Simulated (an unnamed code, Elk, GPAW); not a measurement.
CdF2 sheet (P-4m2):

```xyz
3
Lattice="3.8619 0.0000 0.0000 0.0000 3.8619 0.0000 0.0000 0.0000 18.8749" Properties=species:S:1:pos:R:3 pbc="T T T"
Cd    3.8619    0.0000    9.4374
F     1.9309    0.0000    8.5010
F     0.0000    1.9309   10.3738
```

Task: How large are the leading components of χ(2) far below the gap, by density functional theory with PBE, without spin-orbit coupling?

Result: By program:

```tsv
component	Elk, PBE, without local fields, mesh 15×15×1 (nm·pm/V)	GPAW, PBE, without local fields, mesh 13×13×1 (nm·pm/V)	unnamed code, PBE, with local fields (nm·pm/V)
xxz	0.8	1.6	0.1
yyz	-	-	0.1
zxx	0.5	0.6	-
```

Sizes are given without sign; a dash marks a component that a run didn't give. The space group P-4m2 has no centre of inversion. Far below the gap xxz and zxx should agree (Kleinman symmetry); where they don't, the sum isn't converged. The columns differ in physics, since local fields as a rule lower χ(2), and sums over mesh points converge slowly, so differences of tens of per cent are common.

Cells made by substitution are models, which may or may not match a known phase.

Measured cost of this study's runs, whether or not they are used above (CdF2, 3 atoms), on shared hosts:

| program | run | level | k-mesh | cutoff | hardware | wall time |
| --- | --- | --- | --- | --- | --- | --- |
| unnamed code | cell relaxation | PBE | 7×7×1 | 420 eV | 4 threads of Arm Neoverse V2 | 23 s |
| unnamed code | cell relaxation | PBE | 7×7×1 | 420 eV | 1 thread of Arm Neoverse V2 | 72 s |
| unnamed code | cell relaxation | PBE | 7×7×1 | 420 eV | 4 threads of Intel Xeon Platinum 8559C (Emerald Rapids) | 16 s |
| unnamed code | SCF and bands | PBE | 6×6×1 | 420 eV | 4 threads of Intel Xeon Platinum 8559C (Emerald Rapids) | 2.5 s |
| unnamed code | dielectric response | PBE | 6×6×1 | 420 eV | 4 threads of Intel Xeon Platinum 8559C (Emerald Rapids) | 86 s |

Each time is that of one step. Some steps read the files of earlier runs, which need not all be listed here.

[Logs are printed without paths, hosts, clocks, repeated set-up lines and the standing remarks that a program may print on its own settings, such as how far it seeks lower states.]
